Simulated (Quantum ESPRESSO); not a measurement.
# Energy mapping worked by hand: CrTe

Aim: get Heisenberg couplings of CrTe from the energies of collinear orders, with pencil and paper, and test them on an order left out of the fit.

Method: LDA; plane waves with GBRV 1.5 LDA potentials, no spin-orbit coupling, in Quantum ESPRESSO 7.5.

### 1. The starting structure

It takes space group P6_3/mmc (No. 194, hexagonal). Conventional cell: a = 3.981 Å, b = 3.981 Å, c = 6.211 Å, α = 90.00°, β = 90.00°, γ = 120.00°. Nearest to Cr lie 6 Te at 2.77 Å and 2 Cr at 3.11 Å. Nearest to Te lie 6 Cr at 2.77 Å. Farther neighbours and most contacts between anions are not listed.

The cell comes from the Crystallography Open Database.

### 2. The parallel order

All energies count from this run.

File pw.in:

```
&CONTROL
  calculation = 'scf'
  prefix = 'pwscf'
  outdir = './tmp'
  pseudo_dir = './pseudo'
  disk_io = 'nowf'
/
&SYSTEM
  ibrav = 0
  nat = 4
  ntyp = 2
  ecutwfc = 40
  ecutrho = 280
  nbnd = 31
  occupations = 'smearing'
  smearing = 'fd'
  degauss = 0.00367493
  nspin = 2
  starting_magnetization(1) = 0.2143
  starting_magnetization(2) = 0
/
&ELECTRONS
  conv_thr = 8d-09
  electron_maxstep = 150
  mixing_beta = 0.3
/
ATOMIC_SPECIES
Cr     51.9961 cr_lda_v1.5.uspp.F.UPF
Te    127.6000 te_lda_v1.uspp.F.UPF
CELL_PARAMETERS angstrom
   3.9810000000    0.0000000000    0.0000000000
  -1.9905000000    3.4476471325    0.0000000000
   0.0000000000    0.0000000000    6.2110000000
ATOMIC_POSITIONS crystal
Cr      0.0000000000    0.0000000000    0.0000000000
Cr      0.0000000000    0.0000000000    0.5000000000
Te      0.3333333333    0.6666666667    0.2500000000
Te      0.6666666667    0.3333333333    0.7500000000
K_POINTS automatic
6 6 6 0 0 0
```

Command:

```console
$ OMP_NUM_THREADS=1 mpirun -n 4 pw.x -nk 4 -in pw.in > pw.out
```

What it wrote:

```text
Program PWSCF v.7.5 starts
     [... lines left out ...]
     number of atoms/cell      =            4
     [... lines left out ...]
     number of electrons       =        40.00
     number of Kohn-Sham states=           31
     kinetic-energy cutoff     =      40.0000  Ry
     charge density cutoff     =     280.0000  Ry
     scf convergence threshold =      8.0E-09
     [... lines left out ...]
     24 Sym. Ops., with inversion, found (12 have fractional translation)
     [... lines left out ...]
     number of k points=    28  Fermi-Dirac smearing, width (Ry)=  0.0037
     [... lines left out ...]
     iteration # 12     ecut=    40.00 Ry     beta= 0.30
     [... lines left out ...]
     Magnetic moment per site  (integrated on atomic sphere of radius R)
     atom   1 (R=0.287)  charge= 12.6300  magn=  3.2019
     atom   2 (R=0.287)  charge= 12.6300  magn=  3.2019
     atom   3 (R=0.287)  charge=  3.4254  magn= -0.0628
     atom   4 (R=0.287)  charge=  3.4254  magn= -0.0628
     [... lines left out ...]
     the Fermi energy is    10.8298 ev
!    total energy              =    -403.99649398 Ry
     estimated scf accuracy    <          4.1E-09 Ry
     smearing contrib. (-TS)   =      -0.00183080 Ry
     [... lines left out ...]
     total magnetization       =     6.87 Bohr mag/cell
     absolute magnetization    =     7.21 Bohr mag/cell
     convergence has been achieved in  12 iterations
   JOB DONE.
```

It took 21 s on 4 MPI ranks of Arm Neoverse V1, shared host; peak memory 0.49 GiB.

Spin moment in the atom's sphere by atom:

| atom | spin moment in the atom's sphere (μB) |
| --- | --- |
| Cr1 | 3.20 |
| Cr2 | 3.20 |
| Te3 | -0.06 |
| Te4 | -0.06 |

Read from the output:

| Quantity | Value |
| --- | --- |
| smearing term TS | 0.02491 eV |
| magnetization | 6.873 μB |
| absolute magnetization | 7.207 μB |
| final state | ferromagnetic |

### 3. The orders used for the fit

The other orders were run with the same settings, on meshes that hold the same points. Free energies are divided by the number of Cr atoms; q is in fractions of the reciprocal vectors of the first run's cell.

| order | atoms | mesh | free energy (eV) | eV per Cr | largest moment (μB) |
| --- | --- | --- | --- | --- | --- |
| F ++ | 4 | 6×6×6 | -5496.6523 | -2748.3262 | 3.20 |
| AF +- | 4 | 6×6×6 | -5496.5922 | -2748.2961 | 3.05 |

### 4. Counting neighbours

With E = −Σ J e_i·e_j over ordered pairs of unit vectors, turning a neighbour from parallel to opposed costs 2J a Cr atom. So an order lies 2 Σ n J over the parallel one, n being the opposed neighbours in each shell.

| shell | distance (Å) | neighbours | opposed in AF +- | opposed in AF q=(0,0,1/2) +-+- |
| --- | --- | --- | --- | --- |
| J1 | 3.11 | 2 | 2 | 1 |
| J2 | 3.98 | 6 | 0 | 0 |

Only J1 is kept, as an effective coupling that takes up all reversed shells.

### 5. Solving

```
2 × 2 × J1 = +30.0 meV    (AF +-)
J1 = +7.50 meV
```

### 6. The test

The couplings now give the orders that were left out:

```
2 × 1 × (+7.50) = +15.0 meV    (AF q=(0,0,1/2) +-+-)
```

The runs themselves:

| order | atoms | mesh | free energy (eV) | eV per Cr | largest moment (μB) | over the parallel order (meV) | foretold (meV) |
| --- | --- | --- | --- | --- | --- | --- | --- |
| AF q=(0,0,1/2) +-+- | 8 | 6×6×3 | -10993.3146 | -2748.3286 | 3.13 | -2.5 | +15.0 |

### 7. Summary of results

| Item | Value |
| --- | --- |
| effective J1 (Cr–Cr at 3.11 Å) | 7.5 meV |
| largest miss on the orders left out | 18 meV |

**Reading.** The model misses the order left out by 18 meV, 58 % of the largest energy difference, so it fails: these couplings alone don't describe the crystal. The largest moment changes by 4.8 % between the orders. Shells that were dropped are folded into the couplings or show in the miss.

[Logs and program files are shortened in this print: banners, set-up blocks, solver, clock and traceback lines can be left out without a mark of their own.]

[Logs are printed without paths, hosts, clocks, repeated set-up lines and the standing remarks that a program may print on its own settings, such as how far it seeks lower states.]

[Hosts, paths, dates, database ids (printed as entryN), source tags and the programs' standing remarks are cut or masked in the printed files.]

[Where a cell is said to come from a database of computed structures, the database is the Materials Project.]
